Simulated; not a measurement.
# The valence band of Ce as photoemission sees it, part 2 of 2

Aim: the valence spectrum of Ce from He I to hard X-rays, and which orbitals make each feature.

DFT, PBE, plane-wave PAW, default files, scalar-relativistic (the session's first sound run).

So far. Step 2 (Self-consistent run, DOS and bands): At this lattice the functional leaves a pressure of -4.9 GPa, which narrows the bands against the functional's own equilibrium. At the Fermi level the DOS is 4.53 states/eV a cell, and on the broadened curves Ce 4f holds 66 % of the total there. Step 4 (With a Hubbard U): Of the bands kept, 2 cross the Fermi level on this path, both spins counted.

In doubt: a part-filled 4f shell, where there is one, can sit in one of many states, so energies may not be the lowest and differences between runs may mislead; derivatives with an open 4f shell can jump between states, which bears on forces and vibrations.

### Step 5. With RPBE

This step: DFT, RPBE, plane-wave PAW, default files, scalar-relativistic.

The run is repeated with RPBE on the same cell, to see how much the levels hang on the functional.

Contents of input.yaml:

```yaml
crystal:
  lattice:
    - [0.0, 2.5806, 2.5806]
    - [2.5806, 0.0, 2.5806]
    - [2.5806, 2.5806, 0.0]
  atoms:
    - { symbol: Ce, position: [0.0, 0.0, 0.0], spin: 1.0 }
magnetization:
  spin_polarized: true
kpoints:
  mp_grid: { grid: [14, 14, 14] }
  band_path:
    path:
      - [[0.0, 0.0, 0.0], [0.5, 0.0, 0.5], [0.625, 0.25, 0.625]]
      - [[0.375, 0.375, 0.75], [0.0, 0.0, 0.0], [0.5, 0.5, 0.5], [0.5, 0.25, 0.75], [0.5, 0.0, 0.5]]
    npoints: 15
scf:
  occupations: { method: fermi_dirac, width: 0.05 }
  n_extra_bands: 8
hamiltonian:
  xc: rpbe
  pseudopotentials: { kind: paw }
output:
  forces: true
  stress: true
  dos:
    projected: true
    de: 0.05
    e_range: [-28, 12]
    nscf_kmesh: { grid: [24, 24, 24] }
  fatbands: true
```

Run with:

```sh
> dft run input.yaml --threads 2 --pin off --max-ram 4096MiB --backend cpu --events-out ev --progress --plain --runs-dir out
```

Run time: 11 s. Hardware: 2 threads of Arm Neoverse V2, shared host; peak memory 0.42 GiB.

This step gave:

```
free energy                                    : -6585.2211 eV
energy at zero smearing                        : -6585.2009 eV
smearing term TS                               : 0.04021 eV
Fermi energy                                   : 12.33 eV
magnetization                                  : 0.8973 μB
absolute magnetization                         : 0.8973 μB
site moments                                   : 0.7860 μB
symmetry operations                            : 48
pressure                                       : -3.206 GPa
share of occupied states in no projected shell : 0.0014 of the occupied states in the window
DOS at the Fermi level                         : 4.471 states/eV/cell
```

The electronic bands at the labelled points (eV, zero at the Fermi level; # counts the bands kept):

```
          point  up #2  up #3  up #4  up #5  down #1  down #2  down #3  down #4
              Γ  -0.31   0.10   0.10   0.10    -3.14     0.33     0.64     0.64
0.47 of the way  -0.76  -0.07   0.21   0.21    -1.46    -0.36     0.42     0.71
              X  -1.52   0.23   0.32   0.33    -1.91    -1.24     0.63     0.66
0.53 of the way  -1.21   0.21   0.31   0.32    -1.65    -0.92     0.62     0.64
              U  -0.44   0.15   0.25   0.31    -1.23    -0.17     0.57     0.61
      jump to K  -0.44   0.15   0.25   0.31    -1.23    -0.17     0.57     0.61
0.47 of the way  -0.45  -0.19   0.23   0.28    -0.82     0.03     0.26     0.65
              Γ  -0.31   0.10   0.10   0.10    -3.14     0.33     0.64     0.64
0.47 of the way  -0.36   0.00   0.17   0.17    -1.87     0.19     0.51     0.68
              L  -0.19   0.22   0.25   0.25    -1.58     0.34     0.59     0.59
0.53 of the way  -0.61   0.17   0.19   0.28    -0.46    -0.30     0.53     0.58
              W  -0.08  -0.08   0.12   0.33    -0.73     0.30     0.30     0.42
0.47 of the way  -0.97   0.19   0.25   0.32    -1.37    -0.68     0.58     0.60
              X  -1.52   0.23   0.32   0.33    -1.91    -1.24     0.63     0.66
```

Of the projections kept (Ce s, Ce d, Ce f, not projected), the largest for each band there; the rest of the weight can lie on other orbitals:

| point | up #2 | up #3 | up #4 | up #5 | down #1 | down #2 | down #3 | down #4 |
| --- | --- | --- | --- | --- | --- | --- | --- | --- |
| Γ | Ce f 0.99 | Ce f 1.00 | Ce f 1.00 | Ce f 1.00 | Ce s 1.00 | Ce f 0.99 | Ce f 1.00 | Ce f 1.00 |
| X | Ce d 1.00 | Ce f 0.99 | Ce f 1.00 | Ce f 1.00 | Ce d 0.94 | Ce d 1.00 | Ce f 1.00 | Ce f 0.99 |
| U | Ce d 0.89 | Ce f 0.93 | Ce f 0.91 | Ce f 0.99 | Ce d 0.90 | Ce d 0.90 | Ce f 0.92 | Ce f 0.99 |
| K | Ce d 0.89 | Ce f 0.93 | Ce f 0.91 | Ce f 0.99 | Ce d 0.90 | Ce d 0.90 | Ce f 0.92 | Ce f 0.99 |
| Γ | Ce f 0.99 | Ce f 1.00 | Ce f 1.00 | Ce f 1.00 | Ce s 1.00 | Ce f 0.99 | Ce f 1.00 | Ce f 1.00 |
| L | Ce f 0.99 | Ce f 0.98 | Ce f 1.00 | Ce f 1.00 | Ce d 0.81 | Ce f 0.98 | Ce f 1.00 | Ce f 1.00 |

Side by side:

```csv
quantity,this run,base run,difference
DOS at the Fermi level (states/eV/cell),4.4705,4.5272,-0.0567
```

Of the bands kept, 3 cross the Fermi level on this path, both spins counted.

### Step 6. With LDA

This step: DFT, LDA, plane-wave PAW, default files, scalar-relativistic.

The run is repeated with LDA on the same cell, to see how much the levels hang on the functional.

input.yaml: that of step 5 with these lines changed.

```diff
@@ -20,3 +20,3 @@
 hamiltonian:
-  xc: rpbe
+  xc: lda
   pseudopotentials: { kind: paw }
```

Wall time 12 s (2 threads); peak memory 0.41 GiB.

Numbers from this step:

* free energy: -6397.1826 eV
* energy at zero smearing: -6397.1602 eV
* smearing term TS: 0.04469 eV
* Fermi energy: 11.93 eV
* magnetization: 0.5332 μB
* absolute magnetization: 0.5332 μB
* site moments: 0.4831 μB
* pressure: -9.355 GPa
* share of occupied states in no projected shell: 0.0013 of the occupied states in the window
* DOS at the Fermi level: 4.905 states/eV/cell

The electronic bands at the labelled points (eV, zero at the Fermi level; # counts the bands kept):

| point | up #2 | up #3 | up #4 | up #5 | down #1 | down #2 | down #3 | down #4 |
| --- | --- | --- | --- | --- | --- | --- | --- | --- |
| Γ | -0.14 | 0.17 | 0.17 | 0.17 | -3.23 | 0.14 | 0.46 | 0.46 |
| 0.47 of the way | -0.62 | 0.01 | 0.28 | 0.28 | -1.51 | -0.45 | 0.27 | 0.56 |
| X | -1.41 | 0.25 | 0.28 | 0.28 | -1.92 | -1.29 | 0.49 | 0.53 |
| 0.53 of the way | -1.09 | 0.25 | 0.27 | 0.29 | -1.67 | -0.97 | 0.49 | 0.51 |
| U | -0.33 | 0.22 | 0.24 | 0.24 | -1.25 | -0.20 | 0.45 | 0.48 |
| jump to K | -0.33 | 0.22 | 0.24 | 0.24 | -1.25 | -0.20 | 0.45 | 0.48 |
| 0.47 of the way | -0.29 | -0.11 | 0.28 | 0.29 | -0.89 | -0.08 | 0.14 | 0.52 |
| Γ | -0.14 | 0.17 | 0.17 | 0.17 | -3.23 | 0.14 | 0.46 | 0.46 |
| 0.47 of the way | -0.20 | 0.07 | 0.24 | 0.24 | -1.95 | 0.05 | 0.35 | 0.52 |
| L | -0.10 | 0.21 | 0.21 | 0.37 | -1.66 | 0.18 | 0.46 | 0.46 |
| 0.53 of the way | -0.52 | 0.15 | 0.21 | 0.34 | -0.53 | -0.35 | 0.40 | 0.45 |
| W | -0.02 | -0.02 | 0.06 | 0.32 | -0.73 | 0.20 | 0.20 | 0.29 |
| 0.47 of the way | -0.86 | 0.21 | 0.22 | 0.30 | -1.38 | -0.73 | 0.45 | 0.47 |
| X | -1.41 | 0.25 | 0.28 | 0.28 | -1.92 | -1.29 | 0.49 | 0.53 |

Of the projections kept (Ce s, Ce d, Ce f, not projected), the largest for each band there; the rest of the weight can lie on other orbitals:

```
point      up #2      up #3      up #4      up #5    down #1    down #2    down #3    down #4
    Γ  Ce f 0.99  Ce f 1.00  Ce f 1.00  Ce f 1.00  Ce s 1.00  Ce f 0.99  Ce f 1.00  Ce f 1.00
    X  Ce d 1.00  Ce f 1.00  Ce f 1.00  Ce f 1.00  Ce d 0.94  Ce d 1.00  Ce f 1.00  Ce f 0.99
    U  Ce d 0.84  Ce f 0.86  Ce f 0.99  Ce f 0.94  Ce d 0.89  Ce d 0.87  Ce f 0.90  Ce f 0.99
    K  Ce d 0.84  Ce f 0.86  Ce f 0.99  Ce f 0.94  Ce d 0.89  Ce d 0.87  Ce f 0.90  Ce f 0.99
    Γ  Ce f 0.99  Ce f 1.00  Ce f 1.00  Ce f 1.00  Ce s 1.00  Ce f 0.99  Ce f 1.00  Ce f 1.00
    L  Ce f 0.99  Ce f 1.00  Ce f 1.00  Ce f 0.98  Ce d 0.81  Ce f 0.99  Ce f 1.00  Ce f 1.00
```

Maxima picked by a test of local sharpness, so broad peaks and shoulders can be missing; peaks within 0.45 eV of a curve's cut are left out. Valence peaks, by row:

```
photon energy (eV)  binding energy (eV)  height (% of the maximum within 13 eV)  main shell  its share (%)
              21.2                  0.9                                     100       Ce 5d          98.73
              40.8                17.05                                   190.1       Ce 5p          98.84
              40.8                 0.25                                     100       Ce 4f          62.43
              1487                17.05                                   392.3       Ce 5p          99.38
              1487                 0.25                                     100       Ce 4f          60.56
              9252                17.05                                    2499       Ce 5p           99.8
              9252                 1.05                                     100       Ce 5d          70.57
```

Spectra as before, but with a recipe of its own (widths, and in some runs the light), which changes peak heights and what is resolved: Gaussian 0.6 eV, Lorentzian 0.1 eV plus 0 times the binding energy, unpolarised light, analyser at 60°, Fermi edge at 77 K; some photon energies differ too.

The two runs compared:

| quantity | this run | base run | difference |
| --- | --- | --- | --- |
| DOS at the Fermi level (states/eV/cell) | 4.9053 | 4.5272 | 0.378 |

### Step 7. Another Hubbard U: Ce 2 eV

This step: DFT, PBE+U, plane-wave PAW, default files, scalar-relativistic.

U isn't known exactly, so another value shows how far the peaks follow it.

input.yaml: that of step 6 with these lines changed.

```diff
@@ -20,4 +20,5 @@
 hamiltonian:
-  xc: lda
+  xc: pbe
   pseudopotentials: { kind: paw }
+  hubbard: [{ species: Ce, l: f, u_eff: 2.0 }]
 output:
```

Elapsed: 59 s, on 2 threads; peak memory 1.3 GiB.

This step gave:

| Item | Value |
| --- | --- |
| free energy | -6574.9610 eV |
| energy at zero smearing | -6574.9541 eV |
| smearing term TS | 0.01379 eV |
| Fermi energy | 12.39 eV |
| magnetization | 1.228 μB |
| absolute magnetization | 1.231 μB |
| site moments | 1.112 μB |
| symmetry operations | 8 |
| pressure | 0.6731 GPa |
| share of occupied states in no projected shell | 0.0011 of the occupied states in the window |
| DOS at the Fermi level | 1.791 states/eV/cell |

The electronic bands at the labelled points (eV, zero at the Fermi level; # counts the bands kept):

| point | up #1 | up #2 | up #3 | up #4 | down #1 | down #2 | down #3 | down #4 |
| --- | --- | --- | --- | --- | --- | --- | --- | --- |
| Γ | -3.58 | -1.03 | 1.14 | 1.26 | -3.28 | 1.58 | 1.59 | 1.73 |
| 0.47 of the way | -1.87 | -1.22 | -0.16 | 0.81 | -1.57 | -0.18 | 1.19 | 1.77 |
| X | -2.27 | -1.67 | -0.86 | 1.26 | -2.03 | -1.30 | 1.83 | 1.84 |
| 0.53 of the way | -2.01 | -1.35 | -0.85 | 1.23 | -1.76 | -0.97 | 1.79 | 1.82 |
| U | -1.56 | -0.92 | -0.51 | 1.12 | -1.28 | -0.20 | 1.57 | 1.77 |
| jump to K | -1.53 | -0.90 | -0.51 | 1.10 | -1.35 | -0.28 | 1.55 | 1.69 |
| 0.47 of the way | -1.22 | -1.09 | 0.21 | 0.51 | -0.93 | 0.34 | 0.79 | 1.67 |
| Γ | -3.58 | -1.03 | 1.14 | 1.26 | -3.28 | 1.58 | 1.59 | 1.73 |
| 0.47 of the way | -2.31 | -1.05 | 0.61 | 1.09 | -2.00 | 0.69 | 1.59 | 1.61 |
| L | -2.01 | -0.91 | 0.93 | 1.14 | -1.70 | 1.35 | 1.42 | 1.47 |
| 0.53 of the way | -0.95 | -0.82 | -0.43 | 1.05 | -0.51 | -0.23 | 1.36 | 1.64 |
| W | -1.03 | -0.91 | 0.25 | 0.29 | -0.82 | 0.53 | 0.61 | 1.39 |
| 0.47 of the way | -1.71 | -1.14 | -0.78 | 1.12 | -1.47 | -0.70 | 1.64 | 1.72 |
| X | -2.27 | -1.67 | -0.86 | 1.26 | -2.03 | -1.30 | 1.83 | 1.84 |

Of the projections kept (Ce s, Ce d, Ce f, not projected), the largest for each band there; the rest of the weight can lie on other orbitals:

| point | up #1 | up #2 | up #3 | up #4 | down #1 | down #2 | down #3 | down #4 |
| --- | --- | --- | --- | --- | --- | --- | --- | --- |
| Γ | Ce s 1.00 | Ce f 0.99 | Ce f 1.00 | Ce f 1.00 | Ce s 1.00 | Ce d 1.00 | Ce f 0.98 | Ce f 1.00 |
| X | Ce d 0.94 | Ce d 1.00 | Ce f 1.00 | Ce f 0.99 | Ce d 0.94 | Ce d 1.00 | Ce f 1.00 | Ce f 0.98 |
| U | Ce d 0.92 | Ce f 0.92 | Ce d 0.89 | Ce f 0.81 | Ce d 0.93 | Ce d 0.95 | Ce f 0.66 | Ce f 0.93 |
| K | Ce d 0.93 | Ce f 0.99 | Ce d 0.95 | Ce f 0.76 | Ce d 0.93 | Ce d 0.95 | Ce f 0.67 | Ce f 0.97 |
| Γ | Ce s 1.00 | Ce f 0.99 | Ce f 1.00 | Ce f 1.00 | Ce s 1.00 | Ce d 1.00 | Ce f 0.98 | Ce f 1.00 |
| L | Ce d 0.81 | Ce f 1.00 | Ce f 0.95 | Ce d 1.00 | Ce d 0.81 | Ce d 1.00 | Ce f 0.95 | Ce d 1.00 |

The two runs compared:

```
                               quantity  this run  base run  difference
DOS at the Fermi level (states/eV/cell)    1.7907    4.5272       -2.74
```

Of the bands kept, 2 cross the Fermi level on this path, both spins counted.

### Step 8. Other settings

This step: DFT, PBE, plane-wave PAW, default files, with spin-orbit coupling; changed: scf.mixing.preconditioner = "ldos", hamiltonian.pseudopotentials = {"kind": "paw_fr"}, magnetization = {"noncollinear": true, "spin_orbit": true}.

Other settings are tried.

Contents of input.yaml:

```yaml
crystal:
  lattice:
    - [0.0, 2.5806, 2.5806]
    - [2.5806, 0.0, 2.5806]
    - [2.5806, 2.5806, 0.0]
  atoms:
    - { symbol: Ce, position: [0.0, 0.0, 0.0], spin: 1.0, spin_axis: [0, 0, 1] }
magnetization:
  noncollinear: true
  spin_orbit: true
kpoints:
  mp_grid: { grid: [14, 14, 14] }
scf:
  occupations: { method: fermi_dirac, width: 0.05 }
  n_extra_bands: 8
  mixing: { preconditioner: ldos }
hamiltonian:
  xc: pbe
  pseudopotentials: { kind: paw_fr }
output:
  forces: true
  stress: true
  dos:
    projected: true
    de: 0.05
    e_range: [-28, 12]
    nscf_kmesh: { grid: [24, 24, 24] }
```

Elapsed: 2.4 min, on 2 threads; peak memory 0.86 GiB.

The run was cut off at the time limit after its SCF cycle had converged; no result of it is taken.

### Step 9. Other settings: scf.algorithm = "density_mixing" and hamiltonian.hubbard

This step: DFT, PBE, plane-wave PAW, default files, scalar-relativistic; changed: scf.algorithm = "density_mixing", hamiltonian.hubbard = {"sites": [{"species": "Ce", "l": "f", "u_eff": 4.0}], "double_counting": "fll"}.

Some settings are changed to see whether the read-outs move.

input.yaml, the sections that differ from step 8:

```yaml
crystal:
  lattice:
    - [0.0, 2.5806, 2.5806]
    - [2.5806, 0.0, 2.5806]
    - [2.5806, 2.5806, 0.0]
  atoms:
    - { symbol: Ce, position: [0.0, 0.0, 0.0], spin: 1.0 }
magnetization:
  spin_polarized: true
scf:
  occupations: { method: fermi_dirac, width: 0.05 }
  n_extra_bands: 8
  algorithm: density_mixing
hamiltonian:
  xc: pbe
  pseudopotentials: { kind: paw }
  hubbard: { sites: [{ species: Ce, l: f, u_eff: 4.0 }], double_counting: fll }
# kpoints, output: as in step 8
```

The job ended after 34 s (2 threads; peak memory 0.89 GiB).

This step gave:

```yaml
free_energy: -6574.8630 eV
energy_at_zero_smearing: -6574.8562 eV
smearing_term_ts: 0.01358 eV
fermi_energy: 12.42 eV
magnetization: 1.251 μB
absolute_magnetization: 1.255 μB
site_moments: 1.140 μB
symmetry_operations: 16
pressure: 1.949 GPa
share_of_occupied_states_in_no_projected_shell: 0.001 of the occupied states in the window
dos_at_the_fermi_level: 1.679 states/eV/cell
```

Side by side:

```
                               quantity  this run  base run  difference
DOS at the Fermi level (states/eV/cell)    1.6792    4.5272       -2.85
```

### Step 10. Summary of results

```yaml
least_gap_on_the_mesh_and_the_path: under 0.05 eV or none
strongest_listed_peak_within_13_ev_of_the_zero_at_1486p7_ev: 0.2 eV binding, mostly Ce 4f
strongest_listed_peak_within_13_ev_of_the_zero_at_21p2_ev: 0.9 eV binding, mostly Ce 5d
ce_4f_centre_of_the_filled_part: -0.38 eV (1.1 states an atom)
pbe_12_s_on_2_threads: no clear gap, highest Al Kα peak within 13 eV at 0.2 eV (Ce 4f)
spin_orbit_3p1_min_on_2_threads: no clear gap, highest Al Kα peak within 13 eV at 0.2 eV (Ce 4f)
u_37_s_on_2_threads: no clear gap, highest Al Kα peak within 13 eV at 2.5 eV (Ce 4f)
rpbe_11_s_on_2_threads: no clear gap, highest Al Kα peak within 13 eV at 0.2 eV (Ce 4f)
lda_12_s_on_2_threads: no clear gap, highest Al Kα peak within 13 eV at 0.2 eV (Ce 4f)
another_hubbard_u_59_s_on_2_threads: no clear gap, highest Al Kα peak within 13 eV at 0.9 eV (Ce 4f)
other_settings_2_34_s_on_2_threads: no clear gap, highest Al Kα peak within 13 eV at 2.0 eV (Ce 4f)
```

Ce is without a gap at the base level, and its valence spectrum changes with photon energy as the shells' cross sections do. At 21.2 eV the valence spectrum has its highest listed peak within 10.8 eV at 0.9 eV (Ce 5d). At 1486.7 eV the valence spectrum has its highest listed peak within 13 eV at 0.2 eV (Ce 4f), and the deeper Ce 5p line at 17.2 eV is higher still (without the spin–orbit splitting that a measurement shows). The shell named is the one with most of the intensity, cross sections included, not always the one with most states there. At 21.2 eV the area is led by Ce 5d (96 %), at 8047.8 eV by Ce 5p (95 %), a shell that the model's window at 21.2 eV leaves out. Kohn–Sham levels aren't quasiparticle energies, so peak positions are approximate. Each run has its own recipe for the spectra (widths, photon energies, in some runs the light), so peak heights and places can differ between runs for that reason too. The state is magnetic, reached from one typed start; no other magnetic start was tried. Band theory can't give the multiplets or the screened and unscreened peaks that open f shells show in photoemission, so the f part is a rough guide.

[Logs are printed without paths, hosts, clocks, repeated set-up lines and the standing remarks that a program may print on its own settings, such as how far it seeks lower states.]

[Hosts, paths, dates, database ids (printed as entryN), source tags and the programs' standing remarks are cut or masked in the printed files.]

[Maps of the electrostatic potential energy from the program leave out the sawtooth potential of an applied field or a dipole correction, so their vacuum need not be flat; work functions include it.]

[Peak lists hold at most the 14 tallest peaks of each spectrum; further lines can be left out.]
